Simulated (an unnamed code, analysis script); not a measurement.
# Easy axis and orbital moments of CmBi, part 2 of 2

Aim: the energy of CmBi against the direction of its moments, and how it hangs on mesh and method.

unnamed code; PBE, PAW set soft_2.

So far. Step 4 (Collinear start 3: antiferro q=(0,0,1/2) +-): It ends antiferromagnetic, with 6.76 μB on the largest site. Step 6 (Denser mesh): The run ends antiferromagnetic, with a net moment of 0 μB a cell.

In doubt: an open 5f shell, unless half filled, can sit in one of many states, so energies may not be the lowest and differences between runs may mislead.

## Step 7: Moments along the order's wavevector [-100], mesh 8×8×8

Level of this step: unnamed-code DFT on spinors with self-consistent spin-orbit coupling, moments typed along an axis; PBE, PAW default (unnamed code).

Spin–orbit coupling ties the moments to the lattice. One self-consistent run is made for each direction, alike in all else.

Input file input.yaml:

```yaml
crystal:
  lattice:
    - [0.0, 3.164, 3.164]
    - [6.328, 0.0, 6.328]
    - [6.328, 3.164, 3.164]
  atoms:
    - { symbol: Cm, position: [0.5, 0.0, 0.5], spin: 6.74, spin_axis: [-1.0, 0.0, 0.0] }
    - { symbol: Cm, position: [0.5, 0.5, 0.5], spin: 6.74, spin_axis: [1.0, 0.0, 0.0] }
    - { symbol: Bi, position: [0.0, 0.0, 0.0] }
    - { symbol: Bi, position: [0.0, 0.5, 0.0] }
kpoints:
  mp_grid: { grid: [8, 8, 8] }
hamiltonian:
  xc: pbe
scf:
  occupations: { method: fermi_dirac, width: 0.03 }
  max_iter: 120
  convergence: { dr2_threshold: 1.0e-08 }
  lower_state_search: "off"
basis:
  ecutwfc: 420.0
magnetization:
  noncollinear: true
  spin_orbit: true
output:
  hubbard: { sites: [{ species: Cm, l: f }] }
  write_density: true
  write_potential: true
  elf: true
  volumetric_format: npy
checkpoint:
  read: start
  write: ck
  compress: false
  write_wavefunctions: false
  write_every: 100000
```

Run with:

```
$ dft run input.yaml --threads 1 --pin off --max-ram 2048MiB --backend cpu --events-out ev --progress --plain --runs-dir out
```

Numbers of over 12 decimals in the logs are rounded to 6 here.

What it wrote:

```text
Warning: checkpoint.read: spin treatment differs: saved collinear, current noncollinear; the saved charge density seeds this run and the saved magnetisation is carried along the axis that this deck's starting moments share; the saved density holds an absolute magnetisation of 1.4e1 μB; saved orbitals and DFT+U occupations are not carried; the saved PAW projector densities are carried along that axis
Warning: checkpoint.read: basis.fft_grid_basis: the saved state records [[1, 0, 0], [0, 1, 0], [0, 0, 1]]; without it this run's FFT boxes would lie on [[1, 0, 0], [-1, 1, 0], [0, -1, 1]]; this run lays them on the saved basis, on which the saved density and orbitals are stored
Cm: projections on atomic orbitals take those of the free atom [Xe 4f14 5d10] 5f7 6s2 6p6 6d1 7s2, of charge +0.00 (hamiltonian.pseudopotentials.projection_atoms); the dataset's partial waves leave at most 2.6e-5 of an orbital's norm unspanned inside its sphere
band count auto-derived: 90, from the close of a first SCF at 80 (N_el = 66.0; filled up to band 66; 80 by the electrons, moments and atoms)
[...]
Crystal: 4 atoms, lattice volume = 126.698 Å³
Basis set: ecut = 420 eV, 2477 PW (Γ)
Bands: 80, of which v1, the nominal top of the filled ones, is band 66 counted from 1 (65 counted from 0)
Symmetry: 16 space group operations + 16 with time reversal
[...]
k-points: 75 of 512
Projection manifold: j_resolved (fully-relativistic pseudo-atomic orbitals)
[...]
SCF iter   1: F=—  HF=-57493.085048 eV  |F-HF|=—  |Δ(HF+E_count)|=         —  Δρ=2.46e-2  dr2=1.01e-1  dr2_m=1.85e-1  ethr=1.53e-4  |M|=3.91e-17 ∫|m|=1.36e1 μB  |m|>n=0.0e0 m-floor=0.0e0 τ_xc=0.0e0 mc-row=0.0e0  β_m=0.30  ⟨swp⟩=2.3  Hψ=34079  notcnv=0
[...]
spin=Noncollinear: Kerker preconditioning applied to the charge; magnetization (m_x, m_y, m_z) channels mix plain (no charge-response kernel on spin).
SCF iter   2: F=—  HF=-57493.095268 eV  |F-HF|=—  |Δ(HF+E_count)|=   1.02e-2  Δρ=1.86e-2  dr2=4.43e-2  dr2_m=1.06e-1  ethr=1.53e-4  |M|=2.62e-17 ∫|m|=1.36e1 μB  |m|>n=0.0e0 m-floor=0.0e0 τ_xc=4.9e-3 mc-row=0.0e0  β_m=0.65  ⟨swp⟩=2.5  Hψ=7869  notcnv=0
[...]
SCF iter  10: F=-57493.107741 eV  HF=-57493.107741 eV  |F-HF|=3.64e-11  |Δ(HF+E_count)|=  5.60e-10  Δρ=4.73e-7  dr2=4.58e-10  dr2_m=1.82e-11  ethr=1.52e-11  |M|=1.27e-16 ∫|m|=1.35e1 μB  |m|>n=0.0e0 m-floor=0.0e0 τ_xc=2.4e-2 mc-row=0.0e0  ⟨swp⟩=2.1  Hψ=11270  notcnv=0
SCF 1, on 80 bands, converged in 10 iterations: F = -57493.107741 eV; the run's SCF on all bands comes behind
[...]
The result of the SCF on 80 bands, without forces or a stress, told ahead of the SCF on all bands, whose result is the run's:
SCF converged after 10 iterations
Magnetization: |M| = 0.0000 μB,  M = (-0.0000, -0.0000, -0.0000) μB
Absolute magnetization: 13.5129 μB (∫|m|, with the PAW one-centre terms)
  site 0: m = (-6.4510, -0.0000, +0.0000) μB, |m| = 6.4510 μB  (R = 1.31 Å)
  site 1: m = (+6.4510, +0.0000, -0.0000) μB, |m| = 6.4510 μB  (R = 1.31 Å)
  site 2: m = (-0.0291, -0.0000, +0.0000) μB, |m| = 0.0291 μB  (R = 1.31 Å)
  site 3: m = (+0.0291, +0.0000, -0.0000) μB, |m| = 0.0291 μB  (R = 1.31 Å)
Free energy (F): -57493.107741 eV
[...]
Internal energy: -57493.104997 eV  (E = F + TS)
E sigma→0 (E₀):  -57493.106369 eV
Entropy (-TS):   -0.002744 eV (-0.686 meV/atom)
Fermi energy:    12.973848 eV
[...]
--- Band table (eV; the first three rows and the last of 75) ---
  k-point 0: bands = [... 62 lower, 12.5545, 12.5545, 13.3067, 13.3067, 13.3819, 13.3819, 13.4786, 13.4786, ... 10 higher]
  k-point 1: bands = [... 62 lower, 12.4828, 12.4828, 12.8620, 12.8620, 13.2041, 13.2041, 13.3728, 13.3728, ... 10 higher]
  k-point 2: bands = [... 62 lower, 11.7201, 11.7201, 12.1531, 12.1531, 13.2802, 13.2802, 13.3666, 13.3666, ... 10 higher]
  k-point 74: bands = [... 62 lower, 10.9759, 10.9759, 11.2590, 11.2590, 13.2009, 13.2009, 13.3621, 13.3621, ... 10 higher]
Bands: 90, of which v1, the nominal top of the filled ones, is band 66 counted from 1 (65 counted from 0)
Projection manifold: j_resolved (fully-relativistic pseudo-atomic orbitals)
[...]
SCF iter   1: F=—  HF=-57493.107921 eV  |F-HF|=—  |Δ(HF+E_count)|=         —  Δρ=1.13e-6  dr2=1.60e-9  dr2_m=9.60e-11  ethr=7.63e-8  |M|=4.94e-17 ∫|m|=1.35e1 μB  |m|>n=0.0e0 m-floor=0.0e0 τ_xc=2.4e-2 mc-row=0.0e0  β_m=0.30  ⟨swp⟩=4.5  Hψ=52720  notcnv=0
eigensolver tolerance schedule: the retry pair's looser diagonalisation over-reported the residual by 31452.49 of it (diagonalisation noise at 3.43 of the residual, at the tolerance the schedule requests for it); recorded, not acted on — ethr = c·dr2/N_el stays at c = 1.0e-1
[...]
SCF iter   2: F=—  HF=-57493.107741 eV  |F-HF|=—  |Δ(HF+E_count)|=   1.80e-4  Δρ=6.05e-7  dr2=4.97e-10  dr2_m=1.02e-11  ethr=2.43e-12  |M|=7.78e-17 ∫|m|=1.35e1 μB  |m|>n=0.0e0 m-floor=0.0e0 τ_xc=2.4e-2 mc-row=0.0e0  β_m=0.29  ⟨swp⟩=7.8  Hψ=30078  notcnv=0
SCF iter   3: F=-57493.107741 eV  HF=-57493.107741 eV  |F-HF|=5.09e-11  |Δ(HF+E_count)|=  4.37e-11  Δρ=4.61e-7  dr2=3.05e-10  dr2_m=6.93e-12  ethr=1.00e-12  |M|=1.06e-16 ∫|m|=1.35e1 μB  |m|>n=0.0e0 m-floor=0.0e0 τ_xc=2.4e-2 mc-row=0.0e0  ⟨swp⟩=1.0  Hψ=14069  notcnv=0
SCF 2 converged in 3 iterations: F = -57493.107741 eV  dr2 = 3.05e-10
SCF converged after 13 iterations (10 of them on 80 bands)
Magnetization: |M| = 0.0000 μB,  M = (+0.0000, -0.0000, +0.0000) μB
Absolute magnetization: 13.5129 μB (∫|m|, with the PAW one-centre terms)
  site 0: m = (-6.4510, +0.0000, -0.0000) μB, |m| = 6.4510 μB  (R = 1.31 Å)
  site 1: m = (+6.4510, -0.0000, +0.0000) μB, |m| = 6.4510 μB  (R = 1.31 Å)
  site 2: m = (-0.0291, +0.0000, +0.0000) μB, |m| = 0.0291 μB  (R = 1.31 Å)
  site 3: m = (+0.0291, -0.0000, -0.0000) μB, |m| = 0.0291 μB  (R = 1.31 Å)
Free energy (F): -57493.107741 eV
[...]
Internal energy: -57493.104997 eV  (E = F + TS)
E sigma→0 (E₀):  -57493.106369 eV
Entropy (-TS):   -0.002744 eV (-0.686 meV/atom)
Fermi energy:    12.973845 eV
[...]
--- Band table (eV; the first three rows and the last of 75) ---
  k-point 0: bands = [... 62 lower, 12.5545, 12.5545, 13.3067, 13.3067, 13.3819, 13.3819, 13.4786, 13.4786, ... 20 higher]
  k-point 1: bands = [... 62 lower, 12.4828, 12.4828, 12.8620, 12.8620, 13.2041, 13.2041, 13.3728, 13.3728, ... 20 higher]
  k-point 2: bands = [... 62 lower, 11.7201, 11.7201, 12.1531, 12.1531, 13.2802, 13.2802, 13.3666, 13.3666, ... 20 higher]
  k-point 74: bands = [... 62 lower, 10.9759, 10.9759, 11.2590, 11.2590, 13.2009, 13.2009, 13.3621, 13.3621, ... 20 higher]
--- Occupation matrices: 2 shells (Löwdin-built; ε = 2.00e-2, provisional) ---
  Cm0 f_5F: site group Oh (m-3m); on the run's cell D4h (4/mmm)
  Cm0 f_5F spinor Tr n = 7.1823  λ = 0.007 0.016 0.018 0.020 0.033 0.040 0.080 0.993 0.993 0.994 0.996 0.997 0.997 0.998  [6× x(x2-3y2) 0.17 (T2u 0.48) G3/2u(0.50)/E1/2u(0.50) | z3 0.43 (T1u 0.87) G3/2u(0.87)/E3/2u(1.00) | 7× yz2 0.14 (T1u 0.43) G3/2u(0.59)/E3/2u(0.57)]
  Cm1 f_5F: site group Oh (m-3m); on the run's cell D4h (4/mmm)
[...]
Tr n, λ and their labels are of the run-group-symmetrised matrices; stabiliser: 32 of 64 elements of G0×{1,Θ} (closed), max defect 3.9e-15 at τ = 4.2e-3
```

It took 8.1 min on 1 thread of Arm Neoverse V2, shared host; peak memory 1.7 GiB.

It ends antiferromagnetic, with 6.45 μB on the largest site. The orbital moment of Cm no. 1 has a size of 0.33 μB.

Orbital moment of the d or f shell by atom:

```tsv
atom	x (μB)	y (μB)	z (μB)	size
Cm1	-0.327	0.000	0.000	0.327
Cm2	0.327	0.000	0.000	0.327
```

## Step 8: Moments across it, along [001], mesh 8×8×8

input.yaml, the sections that differ from step 7:

```yaml
crystal:
  lattice:
    - [0.0, 3.164, 3.164]
    - [6.328, 0.0, 6.328]
    - [6.328, 3.164, 3.164]
  atoms:
    - { symbol: Cm, position: [0.5, 0.0, 0.5], spin: 6.74, spin_axis: [0.0, 0.0, 1.0] }
    - { symbol: Cm, position: [0.5, 0.5, 0.5], spin: 6.74, spin_axis: [0.0, 0.0, -1.0] }
    - { symbol: Bi, position: [0.0, 0.0, 0.0] }
    - { symbol: Bi, position: [0.0, 0.5, 0.0] }
output:
  hubbard: { sites: [{ species: Cm, l: f }] }
# kpoints, hamiltonian, scf, basis, magnetization, checkpoint: as in step 7
```

What it wrote:

```text
[...]
Crystal: 4 atoms, lattice volume = 126.698 Å³
Basis set: ecut = 420 eV, 2477 PW (Γ)
Bands: 80, of which v1, the nominal top of the filled ones, is band 66 counted from 1 (65 counted from 0)
Symmetry: 8 space group operations + 8 with time reversal
[...]
k-points: 105 of 512
[...]
--- Occupation matrices: 2 shells (Löwdin-built; ε = 2.00e-2, provisional) ---
  Cm0 f_5F: site group Oh (m-3m); on the run's cell D4h (4/mmm)
  Cm0 f_5F spinor Tr n = 7.1867  λ = 0.006 0.015 0.018 0.021 0.031 0.040 0.089 0.993 0.993 0.994 0.996 0.997 0.997 0.998  [6× z3 0.17 (T2u 0.47) G3/2u(0.50)/E3/2u(0.57) | y(3x2-y2) 0.45 (T1u 0.83) G3/2u(0.84)/E1/2u(0.63) | 7× x(x2-3y2) 0.14 (T2u 0.43) G3/2u(0.59)/E3/2u(0.60)]
  Cm1 f_5F: site group Oh (m-3m); on the run's cell D4h (4/mmm)
[...]
[key lines of the parts left out:]
SCF converged after 13 iterations (10 of them on 80 bands)
Magnetization: |M| = 0.0000 μB,  M = (+0.0000, -0.0000, -0.0000) μB
Free energy (F): -57493.102647 eV
Fermi energy:    12.919579 eV
```

Elapsed: 11 min, on 1 thread; peak memory 1.8 GiB.

It ends antiferromagnetic, with 6.44 μB on the largest site. The orbital moment of Cm no. 1 has a size of 0.35 μB.

Between step 7 and this run (direction across it, along [001]) the value for the largest orbital moment of the d or f shell moves from 0.327 μB to 0.346 μB (+6 %).

## Step 9: Moments across it, along [011], mesh 8×8×8

input.yaml, the sections that differ from step 8:

```yaml
crystal:
  lattice:
    - [0.0, 3.164, 3.164]
    - [6.328, 0.0, 6.328]
    - [6.328, 3.164, 3.164]
  atoms:
    - { symbol: Cm, position: [0.5, 0.0, 0.5], spin: 6.74, spin_axis: [0.0, 0.707107, 0.707107] }
    - { symbol: Cm, position: [0.5, 0.5, 0.5], spin: 6.74, spin_axis: [0.0, -0.707107, -0.707107] }
    - { symbol: Bi, position: [0.0, 0.0, 0.0] }
    - { symbol: Bi, position: [0.0, 0.5, 0.0] }
# kpoints, hamiltonian, scf, basis, magnetization, output, checkpoint: as in step 8
```

What it wrote:

```text
[...]
Crystal: 4 atoms, lattice volume = 126.698 Å³
Basis set: ecut = 420 eV, 2477 PW (Γ)
Bands: 80, of which v1, the nominal top of the filled ones, is band 66 counted from 1 (65 counted from 0)
Symmetry: 8 space group operations + 8 with time reversal
[...]
k-points: 125 of 512
[...]
--- Occupation matrices: 2 shells (Löwdin-built; ε = 2.00e-2, provisional) ---
  Cm0 f_5F: site group Oh (m-3m); on the run's cell D4h (4/mmm)
  Cm0 f_5F spinor Tr n = 7.1857  λ = 0.006 0.016 0.018 0.021 0.030 0.049 0.077 0.993 0.993 0.994 0.997 0.997 0.997 0.998  [6× xyz 0.17 (T2u 0.48) G3/2u(0.48)/E3/2u(0.58) | x(x2-3y2) 0.33 (T1u 0.90) G3/2u(0.96)/E1/2u(0.67) | 7× x(x2-3y2) 0.14 (T2u 0.43) G3/2u(0.59)/E3/2u(0.60)]
  Cm1 f_5F: site group Oh (m-3m); on the run's cell D4h (4/mmm)
[...]
[key lines of the parts left out:]
SCF converged after 13 iterations (10 of them on 80 bands)
Magnetization: |M| = 0.0000 μB,  M = (-0.0000, -0.0000, -0.0000) μB
Free energy (F): -57493.096901 eV
Fermi energy:    12.928573 eV
```

It took 13 min on 1 thread; peak memory 1.8 GiB.

It ends antiferromagnetic, with 6.44 μB on the largest site. The orbital moment of Cm no. 1 has a size of 0.32 μB.

## Step 10: Moments along the order's wavevector [-100], mesh 11×11×11

The anisotropy is a small difference of large sums over k, so the mesh is changed to 11×11×11.

input.yaml, the sections that differ from step 9:

```yaml
crystal:
  lattice:
    - [0.0, 3.164, 3.164]
    - [6.328, 0.0, 6.328]
    - [6.328, 3.164, 3.164]
  atoms:
    - { symbol: Cm, position: [0.5, 0.0, 0.5], spin: 6.74, spin_axis: [-1.0, 0.0, 0.0] }
    - { symbol: Cm, position: [0.5, 0.5, 0.5], spin: 6.74, spin_axis: [1.0, 0.0, 0.0] }
    - { symbol: Bi, position: [0.0, 0.0, 0.0] }
    - { symbol: Bi, position: [0.0, 0.5, 0.0] }
kpoints:
  mp_grid: { grid: [11, 11, 11] }
# hamiltonian, scf, basis, magnetization, output, checkpoint: as in step 9
```

What it wrote:

```text
[...]
Crystal: 4 atoms, lattice volume = 126.698 Å³
Basis set: ecut = 420 eV, 2477 PW (Γ)
Bands: 80, of which v1, the nominal top of the filled ones, is band 66 counted from 1 (65 counted from 0)
Symmetry: 16 space group operations + 16 with time reversal
[...]
k-points: 126 of 1331
[...]
k-point 2: bands = [... 62 lower, 12.0753, 12.0753, 12.5594, 12.5594, 13.2546, 13.2546, 13.3643, 13.3643, ... 20 higher]
  k-point 125: bands = [... 62 lower, 11.0804, 11.0804, 11.3661, 11.3661, 13.2006, 13.2006, 13.3653, 13.3653, ... 20 higher]
--- Occupation matrices: 2 shells (Löwdin-built; ε = 2.00e-2, provisional) ---
  Cm0 f_5F: site group Oh (m-3m); on the run's cell D4h (4/mmm)
[...]
Cm1 f_5F: site group Oh (m-3m); on the run's cell D4h (4/mmm)
[...]
[key lines of the parts left out:]
SCF converged after 13 iterations (10 of them on 80 bands)
Magnetization: |M| = 0.0000 μB,  M = (+0.0000, +0.0000, -0.0000) μB
Free energy (F): -57493.109534 eV
Fermi energy:    12.961170 eV
```

It took 13 min on 1 thread; peak memory 1.8 GiB.

It ends antiferromagnetic, with 6.45 μB on the largest site. The orbital moment of Cm no. 1 has a size of 0.33 μB.

The spin–orbit runs not shown (2) differ from those above in the direction alone.

## Step 11: Side runs that gave no result

| changed | outcome |
| --- | --- |
| none (memory cap of the command) | refused or stopped by the program |

## Step 12: Spin and orbital moments

Atoms are numbered from 1 in the order of the input (the log counts from 0); those that repeat these sizes, with either sign, are left out. Spin and orbital moments of the d and f shells:

```tsv
method	basis	mesh	direction	atom	shell spin along it (μB)	orbital moment along it (μB)
self-consistent	PAW	8x8x8	along the order's wavevector [-100]	Cm no. 1	6.441	0.3268
self-consistent	PAW	8x8x8	across it, along [001]	Cm no. 1	6.435	0.346
self-consistent	PAW	8x8x8	across it, along [011]	Cm no. 1	6.436	0.3207
self-consistent	PAW	11x11x11	along the order's wavevector [-100]	Cm no. 1	6.441	0.3259
self-consistent	PAW	11x11x11	across it, along [001]	Cm no. 1	6.435	0.3454
self-consistent	PAW	11x11x11	across it, along [011]	Cm no. 1	6.436	0.3208
```

## Step 13: Results

| Property | Result |
| --- | --- |
| shell spin of Cm no. 1, moments along the order's wavevector [-100] | 6.44 μB |
| orbital moment of Cm no. 1 along its axis, moments along the order's wavevector [-100] | 0.326 μB |

In words: On Cm no. 1 the orbital moment is parallel to the spin and runs from 0.32 to 0.35 μB over directions and meshes. Energy differences between runs with 5f moments are listed as in doubt for this program, so their energies are not subtracted and no easy axis is named. The runs on the finest mesh spread over 11 meV a cell. Only this order was carried on, and the real compound can order otherwise. In doubt: the program's search for lower states was switched off, so a lower magnetic state than those reached may exist.

[Logs and program files are shortened in this print: banners, set-up blocks, solver, clock and traceback lines can be left out without a mark of their own.]

[Logs are printed without paths, hosts, clocks, repeated set-up lines and the standing remarks that a program may print on its own settings, such as how far it seeks lower states.]

[Hosts, paths, dates, database ids (printed as entryN), source tags and the programs' standing remarks are cut or masked in the printed files.]
